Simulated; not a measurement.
**Al2O3 (R-3c):Sb_Al, thermodynamic levels from a 80-atom cell**

Wanted: the transition levels of a substitutional impurity in Al2O3 (R-3c), from a cell of 80 host atoms with 1 Al taken out and 1 Sb put in.

Main program and level: unnamed code; place-levels on PBEsol runs: charge-transition levels and formation energies with image-charge correction and potential alignment at the atomic sites; PAW set soft_1.

The experiments to compare with:

“Multi-petahertz electron interference in Cr:Al2O3 solid-state material” (2018, pmc:5906618) quotes from earlier work for Al2O3, alpha (corundum) (high-purity reference sample): band gap (optical band gap of host from absorption) 8.7 eV [literature value quoted for a high-purity sample; optical absorption edge, temperature …].

Report form: the programs' logs are mostly left out.

## (1) Starting point

The cell holds 80 atoms: 31 Al, 1 Sb and 48 O. Its edges and angles: a = 10.278 Å, b = 10.278 Å, c = 10.278 Å, α = 55.3°, β = 55.3°, γ = 55.3°. It derives from Al2O3 (space group R-3c). Nearest the centre at fractional (0.426, 0.426, 0.426): Sb2 at 0.00 Å, O49 at 1.86 Å, O20 at 1.86 Å, O26 at 1.86 Å, O47 at 1.97 Å, O25 at 1.97 Å, O18 at 1.97 Å, Al1 at 2.66 Å.

Known beforehand: the electronic dielectric constant, (3.29, 3.29, 3.26), and the static one, (9.66, 9.66, 11.75), from a response run on this crystal (DFPT, PBEsol) at that run's own cell.

The cell's shortest repeat is 9.5 Å.

## (2) The runs of each charge state

A transition level is the Fermi level at which two charge states cost the same, so each charge needs its own total energy, at its own relaxed structure.

Each atom starts 0.05 Å or so off its site in a random direction: a symmetric start keeps its symmetry, and would miss off-centre moves and Jahn–Teller distortions. Forces are taken at one point at (¼, ¼, ¼). The cell holds 1 electron more than the neutral one, with a uniform background that keeps it neutral on the whole. The electron count is odd, so at least one spin is unpaired; this run locks the moment at 1 μB.

The sampling was tested on the host first: at the k-points planned (1x1x1 shifted 0.25 0.25 0.25) its energy lies 0.004 eV an atom from the dense-mesh value, under the bound of 0.02 eV set for this test; that bounds the host's error, not the defect's.

One of the inputs; charge, spin and start change from state to state.

File qm1_M1.relax/input.yaml:

```yaml
crystal:
  lattice:
    - [4.77330533, 2.75586912, 8.67524507]
    - [-4.77330533, 2.75586912, 8.67524507]
    - [0.0, -5.51173823, 8.67524507]
  atoms:
    - { symbol: Al, position: [0.3239766, 0.3239766, 0.3239766] }
    - { symbol: Sb, position: [0.4260234, 0.4260234, 0.4260234] }
[... 8 atom lines left out ...]
    - { symbol: Al, position: [0.3239766, 0.3239766, 0.8239766] }
[... 4 atom lines left out ...]
    - { symbol: O, position: [0.47208415, 0.125, 0.77791585] }
[... 1 atom line left out ...]
    - { symbol: O, position: [0.375, 0.22208415, 0.52791585] }
[... 1 atom line left out ...]
    - { symbol: O, position: [0.27791585, 0.47208415, 0.625] }
    - { symbol: Al, position: [0.3239766, 0.8239766, 0.3239766] }
[... 3 atom lines left out ...]
    - { symbol: O, position: [0.22208415, 0.52791585, 0.375] }
    - { symbol: O, position: [0.47208415, 0.625, 0.27791585] }
[... 2 atom lines left out ...]
    - { symbol: O, position: [0.125, 0.77791585, 0.47208415] }
[... 3 atom lines left out ...]
    - { symbol: Al, position: [0.0739766, 0.5739766, 0.5739766] }
[... 4 atom lines left out ...]
    - { symbol: O, position: [0.375, 0.72208415, 0.52791585] }
[... 2 atom lines left out ...]
    - { symbol: Al, position: [0.8239766, 0.3239766, 0.3239766] }
[... 5 atom lines left out ...]
    - { symbol: O, position: [0.52791585, 0.375, 0.22208415] }
[... 1 atom line left out ...]
    - { symbol: O, position: [0.625, 0.27791585, 0.47208415] }
    - { symbol: O, position: [0.77791585, 0.47208415, 0.125] }
[... 2 atom lines left out ...]
    - { symbol: Al, position: [0.5739766, 0.0739766, 0.5739766] }
[... 3 atom lines left out ...]
    - { symbol: O, position: [0.52791585, 0.375, 0.72208415] }
[... 5 atom lines left out ...]
    - { symbol: Al, position: [0.5739766, 0.5739766, 0.0739766] }
[... 1 atom line left out ...]
    - { symbol: O, position: [0.72208415, 0.52791585, 0.375] }
[... 14 atom lines left out ...]
    - { symbol: O, position: [0.77791585, 0.97208415, 0.625] }
  host:
    repeats: [2, 2, 2]
    atoms:
      - { symbol: Al, position: [0.6479532, 0.6479532, 0.6479532] }
      - { symbol: Al, position: [0.8520468, 0.8520468, 0.8520468] }
      # ... 8 more atoms of the perfect host
total_charge: -1
basis:
  ecutwfc: 420
  xc_grid: 2
hamiltonian:
  xc: pbesol
  pseudopotentials: { kind: paw, paw: { folder: soft_1 }, xc_functional: pbe }
kpoints:
  mp_grid: { grid: [1, 1, 1], shift: [0.25, 0.25, 0.25] }
magnetization:
  spin_polarized: true
  initial_magnetization: 1
  spin_locking: { lock_magnetization: hard }
scf:
  occupations: { method: fixed }
  max_iter: 60
output:
  forces: true
  charged_corrections:
    epsilon: [3.29, 3.29, 3.26]
    static_epsilon: [9.66, 9.66, 11.75]
    defect_position: [0.426023, 0.426023, 0.426023]
relax:
  f_tol: 0.02
  max_steps: 80
  random_displacement: { amplitude: 0.05, seed: 5410 }
checkpoint:
  write: "../qm1_M1.relax.run"
  compress: false
  write_wavefunctions: true
  write_every: 100000
```

Launch:

```
$ dft run input.yaml --threads 4 --pin off --max-ram 7536MiB --backend cpu --events-out ev --progress --plain --runs-dir out
```

The relaxed structure is kept and the sampling changed to a 2×2×2 shifted mesh.

The run of this state that the levels use, under PBEsol:

File qm1_M1.point/input.yaml:

```yaml
crystal:
  checkpoint: "../qm1_M1.relax.run"
  host: checkpoint
total_charge: -1
basis:
  ecutwfc: 420
  xc_grid: 2
hamiltonian:
  xc: pbesol
  pseudopotentials: { kind: paw, paw: { folder: soft_1 }, xc_functional: pbe }
kpoints:
  mp_grid: { grid: [2, 2, 2], shift: [0.5, 0.5, 0.5] }
magnetization:
  spin_polarized: true
  initial_magnetization: 1
  spin_locking: { lock_magnetization: hard }
scf:
  occupations: { method: fermi_dirac, width: 0.01 }
  max_iter: 60
output:
  forces: true
  eigenvalues: true
  charged_corrections:
    epsilon: [3.29, 3.29, 3.26]
    static_epsilon: [9.66, 9.66, 11.75]
    defect_position: [0.426023, 0.426023, 0.426023]
  eigenstates: { localisation: true }
  populations: true
  efg: {}
checkpoint:
  read: "../qm1_M1.relax.run"
  write: "../qm1_M1.point.run"
  compress: false
  write_wavefunctions: false
  write_every: 100000
```

Relaxations under PBEsol at one point at (¼, ¼, ¼); times on 4 threads of Arm Neoverse V2, shared host:

| charge | moment (μB) | occupations | outcome | steps | largest displacement against the far atoms (Å) | time |
| --- | --- | --- | --- | --- | --- | --- |
| −1 | 1 | fixed | converged | 9 | 0.60 | 2.3 min |
| 0 | 0 | fixed | converged | 6 | 0.37 | 50 s |
| +1 | 1 | fixed | converged | 5 | 0.25 | 76 s |
| +2 | 0 | fixed | converged | 5 | 0.16 | 40 s |

Single points under PBEsol at a 2×2×2 shifted mesh; times on 4 threads of Arm Neoverse V2, shared host:

| charge | moment (μB) | occupations | outcome | time |
| --- | --- | --- | --- | --- |
| −1 | 1 | fermi-dirac | converged | 2.1 min |
| 0 | 0 | fermi-dirac | converged | 32 s |
| +1 | 1 | fermi-dirac | converged | 83 s |
| +2 | 0 | fermi-dirac | converged | 33 s |

Distances (Å) from Sb2 to the nearest atoms after relaxation with PBEsol:

| charge | moment (μB) | 1. | 2. | 3. | 4. | 5. | 6. |
| --- | --- | --- | --- | --- | --- | --- | --- |
| −1 | 1 | O 2.08 | O 2.08 | O 2.08 | O 2.59 | O 2.59 | O 2.59 |
| 0 | 0 | O 2.10 | O 2.10 | O 2.10 | O 2.27 | O 2.27 | O 2.27 |
| +1 | 1 | O 2.03 | O 2.03 | O 2.03 | O 2.13 | O 2.13 | O 2.13 |
| +2 | 0 | O 1.93 | O 1.93 | O 1.93 | O 2.01 | O 2.01 | O 2.01 |

## (3) Placing the levels, PBEsol

A charged cell interacts with its images and the background, and its potential has another zero than the host's. place-levels removes the first by a point-charge model, screened by the static dielectric constant since the ions have relaxed around the charge, and the second by comparing potentials at atoms far from the defect.

The host is a run of the defect-free crystal in the same cutoffs, grids and k-points, so that basis and sampling errors cancel in part in the differences. The host is run in a cell of 10 atoms on a matching mesh. Its band edges are searched through the zone by a band path, so the gap is smaller than, or equal to, that on the mesh. Chemical potentials are energies per atom of Al (fcc) and Sb (A7 rhombohedral), run with the same functional and cutoff.

File levels.point.yaml:

```yaml
host:
  run: host.point.run
states: [qm1_M1.point.run, q0.point.run, qp1_M1.point.run, qp2.point.run]
geometry_from:
  qm1_M1.point.run: qm1_M1.relax.run
  q0.point.run: q0.relax.run
  qp1_M1.point.run: qp1_M1.relax.run
  qp2.point.run: qp2.relax.run
  host.point.run: host.relax.run
chemical_potentials:
  Al:
    energy: -524.554572
    dataset: <sha256 of the dataset>
  Sb:
    energy: -6408.164209
    dataset: <sha256 of the dataset>
epsilon: [3.29, 3.29, 3.26]
static_epsilon: [9.66, 9.66, 11.75]
vertical:
  - { from: qm1_M1.point.run, to: qm1_M1.point_neutral.run }
  - { from: qp1_M1.point.run, to: qp1_M1.point_neutral.run }
  - { from: qp2.point.run, to: qp2.point_neutral.run }
```

Launch:

```
$ dft place-levels levels.point.yaml -- --threads 4 --pin off --max-ram 7536MiB
```

Elapsed: 0.54 s, on 4 threads of Arm Neoverse V2, shared host.

Levels between the charges placed, in eV above the valence top:

|  | gap (eV) | (+2/+1) | (+1/0) | (0/−1) |
| --- | --- | --- | --- | --- |
| PBEsol | 6.04 | 2.90 | 2.83 | 5.74 |

Corrections by state:

| charge | moment (μB) | image terms and alignment (eV) | band filling (eV) | ε used | over the lowest of its charge, as the program ranks them, band filling apart (eV) |
| --- | --- | --- | --- | --- | --- |
| +2 | 0.0 | 1.594 | - | principal values (9.66, 9.66, 11.75) | 0.000 |
| +1 | 1.0 | 0.568 | - | principal values (9.66, 9.66, 11.75) | 0.000 |
| 0 | 0.0 | 0.000 | - | - | 0.000 |
| −1 | 1.0 | -0.111 | - | principal values (9.66, 9.66, 11.75) | 0.000 |

The charged structures listed were also run neutral, and place-levels reads from each pair, by the potential or the spins, how wide the charge is by which they differ; that can be the carrier of either run.

| charge | rms radius (Å) | spread where it is widest against the cell (Å) | wide from (Å) | reading |
| --- | --- | --- | --- | --- |
| +2 | 2.4 | 1.38 | 1.36 | wide |
| +1 | 2.1 | 1.19 | 1.36 | narrow |
| −1 | 1.5 | 0.86 | 1.36 | narrow |

The neutral runs of these pairs need not share the spin of the lowest neutral state, and very wide values only mean spread over the cell.

From the program's caveats on the states, each cut to its opening words:

- charge +2: it parts from the run at its places by a charge that spreads by about 1.4 Å along one vector (1.4 Å or more is wide), by its potential at epsilon [3.29, 3.29, [...]
- charge +1 (1 μB): its alignment with the host at atomic sites is doubtful: the mean over the far sites moves by -0.0590 eV from their farther parts to their nearer, more than [...]
- charge +1 (1 μB): its displacements don't fall off away from the defect: farther atoms stand 0.013 Å off the host's places
- charge 0: its alignment with the host at atomic sites is doubtful: the mean over the far sites moves by -0.0868 eV from their farther parts to their nearer, more than [...]
- charge 0, −1 (1 μB): its displacements don't fall off away from the defect: farther atoms stand 0.02 Å off the host's places
- charge −1 (1 μB): its alignment with the host at atomic sites is doubtful: the mean over the far sites moves by -0.1084 eV from their farther parts to their nearer, more than [...]

Chemical potentials of the elements' reference phases, run alike. Formation energies (elemental references), with the Fermi level at the valence top and at the conduction bottom (gap 6.04 eV):

| charge | at valence top (eV) | at conduction bottom (eV) | correction included (eV) |
| --- | --- | --- | --- |
| +2 | 2.28 | 14.35 | 1.59 |
| +1 | 5.18 | 11.21 | 0.57 |
| 0 | 8.01 | 8.01 | 0.00 |
| −1 | 13.75 | 7.71 | -0.11 |

(Fermi level (eV), lowest formation energy (eV)): (0.00, 2.28), (0.55, 3.37), (1.10, 4.47), (1.65, 5.57), (2.19, 6.66), (2.74, 7.76), (3.30, 8.01), (3.84, 8.01), (4.39, 8.01), (4.94, 8.01), (5.49, 8.01), (6.04, 7.71)

## (4) The same at the relaxations' own k-points

The relaxations' own energies give the levels at their sampling, for comparison.

File levels.relax_mesh.yaml:

```yaml
host:
  run: host.relax.run
states: [qm1_M1.relax.run, q0.relax.run, qp1_M1.relax.run, qp2.relax.run]
chemical_potentials:
  Al:
    energy: -524.554572
    dataset: <sha256 of the dataset>
  Sb:
    energy: -6408.164209
    dataset: <sha256 of the dataset>
```

Launch:

```
$ dft place-levels levels.relax_mesh.yaml -- --threads 4 --pin off --max-ram 7536MiB
```

Run time: 0.14 s. Hardware: 4 threads.

Levels between neighbouring charges, in eV above the valence top:

|  | gap (eV) | (+2/+1) | (+1/0) | (0/−1) |
| --- | --- | --- | --- | --- |
| one point at (¼, ¼, ¼) | 6.04 | 2.85 | 2.75 | 5.70 |
| a 2×2×2 shifted mesh | 6.04 | 2.90 | 2.83 | 5.74 |

Going from one point at (¼, ¼, ¼) to a 2×2×2 shifted mesh moves the levels that carry no band-filling term by up to 0.08 eV and formation energies against the elements by up to 0.14 eV.

## (5) Outcome

```json
{
  "gap of the host": "6.04 eV (PBEsol)",
  "level (plus 2/plus 1)": "2.90 eV above the valence top, not a change between lowest states",
  "level (plus 1/0)": "2.83 eV above the valence top, not a change between lowest states",
  "level (0/minus 1)": "5.74 eV above the valence top",
  "level (plus 2/0)": "2.87 eV above the valence top",
  "lowest of the charges placed, just above the valence top (0.02 eV)": "+2",
  "lowest of the charges placed, just below the conduction bottom (0.02 eV)": "−1",
  "lowest formation energy at mid-gap of the charges run, elemental references": "8.01 eV"
}
```

In words: Of the charges placed (−1, 0, +1 and +2), the lowest changes at 2.87 eV (+2/0) and 5.74 eV (0/−1) above the valence top, in a gap of 6.04 eV. (+2/0) passes over charge +1, which lies 0.03 eV above the two there; a lower structure or spin state of it, if missed, would change that. Charges above +2 and below −1 were not placed, so these runs say nothing of levels that involve them. States placed: +2 at 0 μB; +1 at 1 μB; 0 at 0 μB; −1 at 1 μB. Other spin states or structures, where not listed, weren't placed. Corrections reach 1.6 eV, so the cell is small for these charges and their levels are rough. Sb is taken at its element; compounds, which aren't counted here, bound the chemical potentials and would shift these formation energies. Going from one point at (¼, ¼, ¼) to a 2×2×2 shifted mesh moves the levels that carry no band-filling term by up to 0.08 eV and formation energies against the elements by up to 0.14 eV. The program doubts the alignment of potentials for at least one state, a sign that the cell is small. Keep in mind: PBEsol makes the gap too small and tends to spread out bound carriers; where a gas molecule sets a chemical potential or the host's formation energy, its binding is uncorrected; spin–orbit coupling, which can matter with heavy atoms, is left out.

Comparison with the measured values:

| quantity | measured | PBEsol |
| --- | --- | --- |
| band gap (least gap of the host; the measured gap is an optical one, which needn't be the least gap) (eV) | 8.7 | 6.04 (-2.66 eV) |

Measured values from pmc:5906618 (2018).

How well it matches: The band gap is off by -2.66 eV: a clear miss. Local and semilocal functionals usually give gaps below the measured ones. An optical gap can lie under the band gap by the exciton's binding. Zero-point and thermal motion shift the measured gap.

[Logs are printed without paths, hosts, clocks, repeated set-up lines and the standing remarks that a program may print on its own settings, such as how far it seeks lower states.]

[Hosts, paths, dates, database ids (printed as entryN), source tags and the programs' standing remarks are cut or masked in the printed files.]

[Where a table of states has a column of steps, it counts the stored structures, which are thinned; the runs took as many ionic steps or more.]

[A defect's name tells the site on which it was built; relaxed atoms can leave that site.]

[For some hosts the program warned that the k-mesh of the response run may be too coarse for force constants and the static dielectric constant; such warnings are not shown here.]
